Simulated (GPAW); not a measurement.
# Core-hole calculation of the Li K edge in LiB (P6_3/mmc), part 2 of 2

What does one-electron theory with a core hole give for the Li K edge of LiB (P6_3/mmc)?

GPAW 26.7.0; X-ray absorption from dipole matrix elements to empty bands, plane-wave PAW LDA.

So far. Step 2 (The field without a hole): The mesh shows no gap, so the system is treated as a metal and the core electron is put at the Fermi level (neutral cell). Step 3 (Spectrum without a core hole, Li atom 3): Main maxima below 24 eV (height): 5.1 eV (1.15), 9.0 eV (1.02), 12.6 eV (2.14) and 20.5 eV (0.80). A K edge sees empty p states on the absorber.

## (5) Spectrum with XCH, Li atom 3

The holes are 5.1 Å apart. In GPAW the data set carries the hole's charge, so charge=0 means a charged cell and charge=-1 a neutral one. The excited electron is kept in the cell, where it fills the lowest empty states and screens the hole. After the field has converged, empty bands are computed with the density fixed and the dipole matrix elements are summed.

Input file xas.py:

```python
import numpy as np
from ase import Atoms
from ase.parallel import parprint, paropen
from gpaw import GPAW, PW, FermiDirac, Mixer, MixerDif, setup_paths
from gpaw.test import gen
setup_paths.insert(0, '.')
gen('Li', name='fch1s', xcname='LDA', corehole=(1, 0, 1), write_xml=True)
from gpaw.mpi import world
world.barrier()

atoms = Atoms('B6Li6',
    cell=[[-2.00485191, 3.47250537, 3.09538022],
     [-2.00485191, -3.47250537, 3.09538022],
     [4.00970383, 0, 3.09538022]],
    scaled_positions=[[0.25, 0.25, 0.25],
     [0.58333333, 0.58333333, 0.58333333],
     [0.91666667, 0.91666667, 0.91666667],
     [0.08333333, 0.08333333, 0.08333333],
     [0.41666667, 0.41666667, 0.41666667],
     [0.75, 0.75, 0.75],
     [0.25, 0.91666667, 0.58333333],
     [0.58333333, 0.25, 0.91666667],
     [0.91666667, 0.58333333, 0.25],
     [0.41666667, 0.75, 0.08333333],
     [0.75, 0.08333333, 0.41666667],
     [0.08333333, 0.41666667, 0.75]],
    pbc=True)
atoms.calc = calc = GPAW(legacy_gpaw=True, mode=PW(500, force_complex_dtype=True), xc='LDA', setups={6: 'fch1s'},
    kpts={'size': (5, 5, 5), 'gamma': True}, occupations=FermiDirac(0.1),
    charge=-1, mixer=Mixer(0.1, 5, 50), maxiter=150,
    convergence={'density': 0.0001, 'eigenstates': 1e-6}, txt='scf.txt')
energy = atoms.get_potential_energy() + calc.get_reference_energy()
ef = calc.get_fermi_level()
out = dict(energy=energy, fermi=ef, forces=atoms.get_forces().tolist())
parprint(f'all-electron energy {energy:.4f} eV, Fermi level {ef:.4f} eV')
ev = np.array([[calc.get_eigenvalues(k, s) for k in range(len(calc.get_ibz_k_points()))] for s in range(calc.get_number_of_spins())])
out['homo'], out['lumo'], out['counts'] = ev[ev < ef].max(), ev[ev > ef].min(), sorted(set((ev < ef).sum((0, 2)).tolist()))
out['filled'] = (ev[:, 0] < ef).sum(1).tolist()

from ase.units import Ha
from gpaw.xas import dipole_matrix_elements
nb = int(calc.get_number_of_electrons() / 2) + 80
top, nb = nb, nb + 8 + nb // 12
nscf = calc.fixed_density(kpts={'size': (6, 6, 6), 'gamma': True}, nbands=nb,
    convergence={'bands': top, 'eigenstates': 5e-3}, maxiter=60, txt='nscf.txt')
cell = atoms.cell.array
ops = [cell.T @ U.T @ np.linalg.inv(cell.T) for U in nscf.wfs.kd.symmetry.op_scc]
E = np.arange(-6, 34, 0.1)
fwhm = np.interp(E, [4, 25], [0.9, 3.5])
Y, X, zero, highest = 0, 0, 1e9, 1e9
for spin in range(nscf.get_number_of_spins()):
    wfs = nscf.wfs
    mine = wfs.bd.get_slice()  # this rank's bands
    A = dipole_matrix_elements(wfs.setups[6])
    eps = np.zeros((wfs.kd.nibzkpts, nb))
    d = np.zeros((3, A.shape[1], wfs.kd.nibzkpts, nb), complex)
    for kpt in wfs.kpt_u:
        if kpt.s == spin and 6 in kpt.P_ani:
            eps[kpt.k, mine] = kpt.eps_n * Ha
            d[:, :, kpt.k, mine] = (kpt.weight * wfs.nspins / 2) ** 0.5 * np.inner(A, kpt.P_ani[6])
    world.sum(eps)
    world.sum(d)
    T = np.einsum('amkn,bmkn->abkn', d, d.conj()).real
    T = sum(np.einsum('ai,ijkn,bj->abkn', R, T, R) for R in ops) / len(ops)
    empty = eps > ef
    zero, highest = min(zero, eps[empty].min()), min(highest, eps[:, top - 1].min())
    lines = [(eps, T, empty)] if spin == 0 else lines + [(eps, T, empty)]
for eps, T, empty in lines:
    f = np.einsum('aakn->akn', T).reshape(3, -1)
    x = eps.ravel() - zero
    w = np.interp(x, E, fwhm) / 2.35482
    g = np.exp(-0.5 * ((E[:, None] - x) / w) ** 2) / (w * (2 * np.pi) ** 0.5)
    Y = Y + (f * empty.ravel()) @ g.T
    X = X + (f * ~empty.ravel()) @ g.T
out.update(E=E.round(2).tolist(), xas=Y.tolist(), xes=X.tolist(), zero=zero, valid=highest - zero, nk=len(eps), nb=nb)
for i in range(0, len(E), 10):
    parprint(f'{E[i]:7.2f}', *(f'{v:10.3e}' for v in Y[:, i]))
import json
with paropen('out.json', 'w') as f:
    json.dump(out, f)
```

Launch:

```sh
OMP_NUM_THREADS=1 mpirun -n 4 gpaw python xas.py
```

Numbers of over 12 decimals in the logs are rounded to 6 here.

Log:

```text
Input parameters:
  charge: -1
  convergence: {density: 0.0001,
                eigenstates: 1e-06}
  kpts: {gamma: True,
         size: (5, 5, 5)}
  maxiter: 150
  mixer: {backend: pulay,
          beta: 0.1,
          method: separate,
          nmaxold: 5,
          weight: 50}
  mode: {ecut: 500.0,
         force_complex_dtype: True,
         name: pw}
  occupations: {fixmagmom: False,
                name: fermi-dirac,
                width: 0.1}
  setups: {6: fch1s}

Initialize ...

[... PAW data sets ...]

Reference energy: -5105.949882  # eV

Spin-paired calculation

[... convergence settings ...]
Symmetries present (total): 1
  [... symmetry matrices ...]

125 k-points: 5 x 5 x 5 Monkhorst-Pack grid
63 k-points in the irreducible part of the Brillouin zone
       k-points in crystal coordinates                weights
   0:     0.00000000    0.00000000    0.00000000          1/125
   1:     0.00000000    0.00000000    0.20000000          2/125
   2:     0.00000000    0.00000000    0.40000000          2/125
   3:     0.00000000    0.20000000   -0.40000000          2/125
   4:     0.00000000    0.20000000   -0.20000000          2/125
   5:     0.00000000    0.20000000    0.00000000          2/125
   6:     0.00000000    0.20000000    0.20000000          2/125
   7:     0.00000000    0.20000000    0.40000000          2/125
   8:     0.00000000    0.40000000   -0.40000000          2/125
   9:     0.00000000    0.40000000   -0.20000000          2/125
          ...
  62:     0.40000000    0.40000000    0.40000000          2/125

Wave functions: Plane wave expansion
  Cutoff energy: 500.000 eV
  Number of coefficients (min, max): 3271, 3301
  Pulay-stress correction: 0.000000 eV/Ang^3 (de/decut=0.000000)
  Using FFTW library
  Wavefunction extrapolation:
    Improved wavefunction reuse through dual PAW basis

Occupation numbers: Fermi-Dirac:
  width: 0.1000  # eV

Eigensolver
   Davidson(niter=2)

Densities:
  Coarse grid: 27*27*27 grid
  Fine grid: 54*54*54 grid
  Total Charge: 0.000000

Density mixing:
  Method: separate
  Backend: pulay
  Linear mixing parameter: 0.1
  old densities: 5
  Width of damping distribution: 1.1
  Damping of long wavelength oscillations: 50

[... Hamiltonian set-up ...]
Number of atoms: 12
Number of atomic orbitals: 48
Number of bands in calculation: 19
Number of valence electrons: 25
Bands to converge: occupied

... initialized

Initializing position-dependent things.

Density initialized from atomic densities
Creating initial wave functions:
  19 bands from LCAO basis set

              B

              B
         Li        Li
              BLi
            Li
        Li        Li
             B

             B

Atomic positions and initial magnetic moments

Positions:
   0 B      0.000000    0.000000    2.321535    ( 0.0000,  0.0000,  0.0000)
   1 B      0.000000   -0.000000    5.416915    ( 0.0000,  0.0000,  0.0000)
   2 B      0.000000   -0.000000    8.512296    ( 0.0000,  0.0000,  0.0000)
   3 B      0.000000    0.000000    0.773845    ( 0.0000,  0.0000,  0.0000)
   4 B      0.000000   -0.000000    3.869225    ( 0.0000,  0.0000,  0.0000)
   5 B      0.000000   -0.000000    6.964605    ( 0.0000,  0.0000,  0.0000)
   6 Li    -0.000000   -2.315004    5.416915    ( 0.0000,  0.0000,  0.0000)
   7 Li     2.004852    1.157502    5.416915    ( 0.0000,  0.0000,  0.0000)
   8 Li    -2.004852    1.157502    5.416915    ( 0.0000,  0.0000,  0.0000)
   9 Li    -2.004852   -1.157502    3.869225    ( 0.0000,  0.0000,  0.0000)
  10 Li     0.000000    2.315004    3.869225    ( 0.0000,  0.0000,  0.0000)
  11 Li     2.004852   -1.157502    3.869225    ( 0.0000,  0.0000,  0.0000)

Unit cell:
           periodic     x           y           z      points  spacing
  1. axis:    yes   -2.004852    3.472505    3.095380    27     0.1870
  2. axis:    yes   -2.004852   -3.472505    3.095380    27     0.1870
  3. axis:    yes    4.009704    0.000000    3.095380    27     0.1870

  Lengths:   5.065482   5.065482   5.065482
  Angles:   86.553543  86.553543  86.553543

Effective grid spacing dv^(1/3) = 0.1873

iter:   1   -71.750150
iter:   2   -70.759864   -1.19  -0.74
iter:   3   -69.118427   -0.60  -0.81
iter:   4   -69.043449   -1.80  -1.30
iter:   5   -69.020076   -2.29  -1.33
iter:   6   -69.026824   -2.28  -1.83
iter:   7   -69.005937   -2.56  -1.79
iter:   8   -69.004998   -3.60  -2.39
iter:   9   -69.004303c  -4.51  -2.42
iter:  10   -69.004179c  -4.36  -2.79
iter:  11   -69.004140c  -6.12c -3.22
iter:  12   -69.004138c  -5.74  -3.46
iter:  13   -69.004138c  -6.23c -3.52
iter:  14   -69.004135c  -7.01c -3.84
iter:  15   -69.004136c  -7.71c -4.03c

Converged after 15 iterations.

Dipole moment: (-0.419248, -0.950668, 0.640234) |e|*Ang

Energy contributions relative to reference atoms: (reference = -5105.949882)

Kinetic:        +59.471317
Potential:      -55.066254
External:        +0.000000
XC:             -73.334683
Entropy (-ST):   -0.058728
Local:           -0.045151
SIC:             +0.000000
--------------------------
Free energy:    -69.033500
Extrapolated:   -69.004136

Showing only first 2 kpts
 Kpt  Band  Eigenvalues  Occupancy
  0    10      1.24384    2.00000
  0    11      1.24384    2.00000
  0    12      4.97492    0.00004
  0    13      4.99255    0.00003

  1    10      1.07726    2.00000
  1    11      1.56084    2.00000
  1    12      3.75173    1.58137
[...]
Fermi level: 3.88464

No gap
No difference between direct/indirect transitions

Forces in eV/Ang:
  0 B     0.75480    0.43579   -0.00002
  1 B    -0.00000   -0.87157   -0.00002
  2 B    -0.75480    0.43579   -0.00003
  3 B    -0.00000    0.18936    0.00003
  4 B     0.16399   -0.09468    0.00002
  5 B    -0.16399   -0.09468    0.00002
  6 Li    0.00000    0.00000    0.00000
  7 Li   -0.00000    0.00000   -0.08494
  8 Li   -0.00000   -0.00000    0.08495
  9 Li    0.00000   -0.02151   -0.00000
 10 Li    0.01863    0.01076   -0.00000
 11 Li   -0.01863    0.01076   -0.00000
Scalar-relativistic atomic LDA calculation for Li (Lithium, Z=3)
Core hole in 1s state (1s occupation: 1.0)
300 radial gridpoints.
|------------------------------------------------|
|------------------------------------------------|
[... the atom generator's iteration count ...]

Energy contributions:
-------------------------
Kinetic:       +4.802428
XC:            -0.868730
Potential:     -8.792701
-------------------------
Total:         -4.859003

state      eigenvalue         ekin         rmax
-----------------------------------------------
1s^1.0 :    -3.111117     4.172383        0.342
2s^1.0 :    -0.451969     0.630045        2.146
2p^0.0 :    -0.373048     0.566752        1.896
-----------------------------------------------
(units: Bohr and Hartree)

Generating PAW setup
Kinetic energy of the core from tauc = 4.172937
Cutoffs:
rc(s)=2.000
rc(p)=2.000
rc(d)=2.000
rc(vbar)=1.800
rc(comp)=2.000
rc(nct)=2.000

Kinetic energy of the core states: 4.172383
Charge: 1.0
Core electrons: 1.0
Valence electrons: 1.0
Pseudo-core charge: 0.040575
Shape function alpha=2.500
Pseudo-electron charge 1.068451
state    eigenvalue         norm
--------------------------------
2s(1) :    -0.451969     1.027876
*s    :     0.548031
2p(0) :    -0.373048     0.945113
*p    :     0.626952
*d    :     0.000000
--------------------------------

Diagonalizing with gridspacing h=0.050

state   all-electron     PAW
-------------------------------
2s:      -0.451969    -0.451984
2p:      -0.373048    -0.373160
*d:                   -0.093511
*f:                   -0.020693
-------------------------------
all-electron energy -5174.9540 eV, Fermi level 3.8846 eV
[...]
31.00  1.391e-03  1.391e-03  1.311e-03
  32.00  1.318e-03  1.318e-03  1.170e-03
  33.00  1.197e-03  1.197e-03  1.021e-03
```

It took 76 s on 4 MPI ranks of Intel Xeon 6975P-C (Granite Rapids), shared host; peak memory 0.54 GiB.

The Li K spectrum, Li atom 3, excited-electron core hole (neutral cell) (energy from the lowest empty level; intensity scaled to a mean of 1 over the first 20 eV; polarised curves are means over the symmetry-equivalent atoms):

| E (eV) | isotropic | ε ⊥ c | ε ∥ c |
| --- | --- | --- | --- |
| -2.0 | 0.00 | 0.00 | 0.00 |
| -1.4 | 0.00 | 0.00 | 0.00 |
| -0.8 | 0.01 | 0.01 | 0.02 |
| -0.2 | 0.17 | 0.08 | 0.33 |
| 0.4 | 0.41 | 0.22 | 0.79 |
| 1.0 | 0.47 | 0.32 | 0.77 |
| 1.6 | 0.72 | 0.50 | 1.15 |
| 2.2 | 1.10 | 0.83 | 1.66 |
| 2.8 | 1.39 | 1.41 | 1.36 |
| 3.4 | 2.28 | 2.60 | 1.63 |
| 4.0 | 2.39 | 2.46 | 2.26 |
| 4.6 | 1.40 | 1.30 | 1.59 |
| 5.2 | 1.06 | 1.02 | 1.13 |
| 5.8 | 1.00 | 1.07 | 0.88 |
| 6.4 | 0.88 | 1.02 | 0.61 |
| 7.0 | 0.93 | 1.05 | 0.70 |
| 7.6 | 1.17 | 1.17 | 1.16 |
| 8.2 | 1.37 | 1.14 | 1.81 |
| 8.8 | 1.48 | 1.02 | 2.39 |
| 9.4 | 1.49 | 1.04 | 2.37 |
| 10.0 | 1.52 | 1.38 | 1.81 |
| 10.6 | 1.64 | 1.82 | 1.28 |
| 11.2 | 1.64 | 2.00 | 0.93 |
| 11.8 | 1.41 | 1.79 | 0.65 |
| 12.4 | 1.09 | 1.40 | 0.47 |
| 13.0 | 0.84 | 1.06 | 0.40 |
| 13.6 | 0.67 | 0.83 | 0.35 |
| 14.2 | 0.55 | 0.69 | 0.28 |
| 14.8 | 0.46 | 0.59 | 0.21 |
| 15.4 | 0.39 | 0.49 | 0.17 |
| 16.0 | 0.34 | 0.41 | 0.19 |
| 16.6 | 0.34 | 0.36 | 0.29 |
| 17.2 | 0.39 | 0.37 | 0.43 |
| 17.8 | 0.47 | 0.42 | 0.59 |
| 18.4 | 0.55 | 0.48 | 0.69 |
| 19.0 | 0.61 | 0.54 | 0.75 |
| 19.6 | 0.64 | 0.58 | 0.76 |
| 20.2 | 0.65 | 0.59 | 0.77 |
| 20.8 | 0.64 | 0.56 | 0.78 |
| 21.4 | 0.61 | 0.52 | 0.78 |
| 22.0 | 0.57 | 0.47 | 0.78 |
| 22.6 | 0.55 | 0.44 | 0.77 |
| 23.2 | 0.54 | 0.43 | 0.77 |
| 23.8 | 0.55 | 0.44 | 0.76 |
| 24.4 | 0.56 | 0.47 | 0.74 |
| 25.0 | 0.57 | 0.50 | 0.72 |
| 25.6 | 0.57 | 0.52 | 0.68 |
| 26.2 | 0.57 | 0.54 | 0.64 |
| 26.8 | 0.57 | 0.55 | 0.61 |
| 27.4 | 0.57 | 0.56 | 0.58 |
| 28.0 | 0.56 | 0.56 | 0.56 |
| 28.6 | 0.55 | 0.55 | 0.55 |
| 29.2 | 0.53 | 0.54 | 0.53 |
| 29.8 | 0.52 | 0.52 | 0.51 |
| 30.4 | 0.50 | 0.50 | 0.49 |

Main maxima below 24 eV (height): 3.7 eV (2.59), 10.9 eV (1.67) and 20.1 eV (0.65). 

The total-energy difference is 57.05 eV. One term is added: -3.34 eV, since the hole is spin-paired here and a spin-polarised one costs that much less in the free atom (computed apart). The photon energy is then 53.70 eV. The tabulated edge of the element is 54.7 eV. The functional leaves an error in such absolute values: in the free atom LDA prices this hole 1.0 eV below PBE (computed apart), and PBE is itself good to a few eV.

## (6) Spectrum with FCH, Li atom 3

The holes are 5.1 Å apart. In GPAW the data set carries the hole's charge, so charge=0 means a charged cell and charge=-1 a neutral one. The excited electron is left out and a uniform background balances the charge. After the field has converged, empty bands are computed with the density fixed and the dipole matrix elements are summed.

Changed against the first core-hole run: core hole to FCH.

Edit xas.py of step 5 so:

```diff
@@ -29,3 +29,3 @@
     kpts={'size': (5, 5, 5), 'gamma': True}, occupations=FermiDirac(0.1),
-    charge=-1, mixer=Mixer(0.1, 5, 50), maxiter=150,
+    charge=0, mixer=Mixer(0.1, 5, 50), maxiter=150,
     convergence={'density': 0.0001, 'eigenstates': 1e-6}, txt='scf.txt')
```

Log:

```text
Input parameters:
  convergence: {density: 0.0001,
                eigenstates: 1e-06}
  kpts: {gamma: True,
         size: (5, 5, 5)}
  maxiter: 150
  mixer: {backend: pulay,
          beta: 0.1,
          method: separate,
          nmaxold: 5,
          weight: 50}
  mode: {ecut: 500.0,
         force_complex_dtype: True,
         name: pw}
  occupations: {fixmagmom: False,
                name: fermi-dirac,
[...]
*p    :     0.626952
*d    :     0.000000
--------------------------------

Diagonalizing with gridspacing h=0.050

state   all-electron     PAW
-------------------------------
2s:      -0.451969    -0.451984
2p:      -0.373048    -0.373160
*d:                   -0.093511
*f:                   -0.020693
-------------------------------
all-electron energy -5178.5845 eV, Fermi level 3.3970 eV
[...]
32.00  1.356e-03  1.356e-03  1.240e-03
  33.00  1.267e-03  1.266e-03  1.094e-03
[key lines of the parts left out:]
Converged after 17 iterations.
Dipole moment: (-0.404077, -0.986033, 0.637174) |e|*Ang
Free energy:    -72.666906
Fermi level: 3.39699
```

The job ended after 76 s (4 MPI ranks; peak memory 0.53 GiB).

| E (eV) | first run | this run |
| --- | --- | --- |
| -2.0 | 0.00 | 0.00 |
| -1.0 | 0.00 | 0.00 |
| 0.0 | 0.26 | 0.24 |
| 1.0 | 0.47 | 0.47 |
| 2.0 | 0.98 | 0.62 |
| 3.0 | 1.60 | 1.23 |
| 4.0 | 2.39 | 2.47 |
| 5.0 | 1.10 | 1.66 |
| 6.0 | 0.96 | 1.03 |
| 7.0 | 0.93 | 0.87 |
| 8.0 | 1.31 | 1.08 |
| 9.0 | 1.49 | 1.45 |
| 10.0 | 1.52 | 1.49 |
| 11.0 | 1.67 | 1.58 |
| 12.0 | 1.30 | 1.55 |
| 13.0 | 0.84 | 1.07 |
| 14.0 | 0.59 | 0.70 |
| 15.0 | 0.44 | 0.52 |
| 16.0 | 0.34 | 0.39 |
| 17.0 | 0.37 | 0.34 |
| 18.0 | 0.50 | 0.42 |
| 19.0 | 0.61 | 0.55 |
| 20.0 | 0.65 | 0.63 |
| 21.0 | 0.63 | 0.64 |
| 22.0 | 0.57 | 0.60 |
| 23.0 | 0.55 | 0.56 |
| 24.0 | 0.55 | 0.54 |
| 25.0 | 0.57 | 0.56 |
| 26.0 | 0.57 | 0.57 |
| 27.0 | 0.57 | 0.57 |
| 28.0 | 0.56 | 0.57 |
| 29.0 | 0.54 | 0.55 |
| 30.0 | 0.51 | 0.53 |

Against the first run the r.m.s. difference is 23 %. A shift of +0.6 eV leaves 5 %. The highest intensity below 16 eV goes from 3.7 eV (2.59) to 4.3 eV (2.68).

The photon energy of the zero moves by -0.21 eV.

## (7) With and without the hole

Both curves are counted from their own zero, so only the shift of weight within the empty states shows.

| E (eV) | no hole | XCH |
| --- | --- | --- |
| -2.0 | 0.00 | 0.00 |
| -1.0 | 0.00 | 0.00 |
| 0.0 | 0.11 | 0.26 |
| 1.0 | 0.18 | 0.47 |
| 2.0 | 0.28 | 0.98 |
| 3.0 | 0.44 | 1.60 |
| 4.0 | 0.83 | 2.39 |
| 5.0 | 1.15 | 1.10 |
| 6.0 | 1.05 | 0.96 |
| 7.0 | 0.82 | 0.93 |
| 8.0 | 0.79 | 1.31 |
| 9.0 | 1.02 | 1.49 |
| 10.0 | 0.93 | 1.52 |
| 11.0 | 1.39 | 1.67 |
| 12.0 | 2.03 | 1.30 |
| 13.0 | 2.11 | 0.84 |
| 14.0 | 1.84 | 0.59 |
| 15.0 | 1.43 | 0.44 |
| 16.0 | 1.08 | 0.34 |
| 17.0 | 0.75 | 0.37 |
| 18.0 | 0.64 | 0.50 |
| 19.0 | 0.72 | 0.61 |
| 20.0 | 0.79 | 0.65 |
| 21.0 | 0.79 | 0.63 |
| 22.0 | 0.74 | 0.57 |
| 23.0 | 0.66 | 0.55 |
| 24.0 | 0.61 | 0.55 |
| 25.0 | 0.62 | 0.57 |
| 26.0 | 0.65 | 0.57 |
| 27.0 | 0.66 | 0.57 |
| 28.0 | 0.65 | 0.56 |
| 29.0 | 0.64 | 0.54 |
| 30.0 | 0.61 | 0.51 |

With each curve scaled to its own mean, the area from −2 to 6 eV with the hole is 7.3 against 3.5, and the centre of weight from −1 to 20 eV moves by -2.7 eV: the hole pulls the absorber's empty states down.

## (8) Outcome

- absorber and edge: Li K, atom 3 of the ground-state input (counted from 1)
- surroundings: 3 B at 2.32 Å (trigonal planar, site symmetry -6m2)
- highest intensity below 16 eV: 3.7 eV above the zero, height 2.59
- photon energy of the zero, with the added terms: 53.7 eV (raw 57.0 eV; LDA puts this hole about 1 eV below PBE, itself good to a few eV)

What this shows: The Li K edge of atom 3, with 3 B at 2.32 Å (trigonal planar, site symmetry -6m2), has its highest intensity of the first 16 eV at 3.7 eV above the zero, near 57 eV in photon energy (LDA puts this hole about 1 eV below PBE, itself good to a few eV), 2.6 times the mean level of the first 20 eV (Gaussian full width 0.9 eV up to 4 eV, rising linearly to 3.5 eV at 25 eV). With each curve scaled to its own mean, the area from −2 to 6 eV with the hole is 7.3 against 3.5, and the centre of weight from −1 to 20 eV moves by -2.7 eV: the hole pulls the absorber's empty states down. Changing the core hole to FCH alters the shape by 23 % r.m.s., a modest effect on the whole. At the Li K edge of atom 3 polarisation matters most near 9.1 eV, where the curves differ by 1.5 on this scale. The holes are only 5.1 Å apart, so the shape is probably not converged with cell size; no larger cell was run here. Lifetime broadening is put in by hand, and intensities beyond about 20 eV depend on it and on the partial waves; weight that the partial waves miss at high energy is lost. The structure is a computed Materials Project entry and may be a hypothetical form.

[Banner, clock and machine lines of the logs are left out without a mark of their own.]

[Logs are printed without paths, hosts, clocks, repeated set-up lines and the standing remarks that a program may print on its own settings, such as how far it seeks lower states.]

[Hosts, paths, dates, database ids (printed as entryN), source tags and the programs' standing remarks are cut or masked in the printed files.]

[Lists of maxima count a maximum above −3 eV only where it reaches 4 % of the highest in the window and stands out from its surroundings by 2 % of it (1.5 % where it reaches 55 %); shoulders and weaker maxima are passed over, and of the rest the first, up to two pre-edge ones and the few strongest are named.]
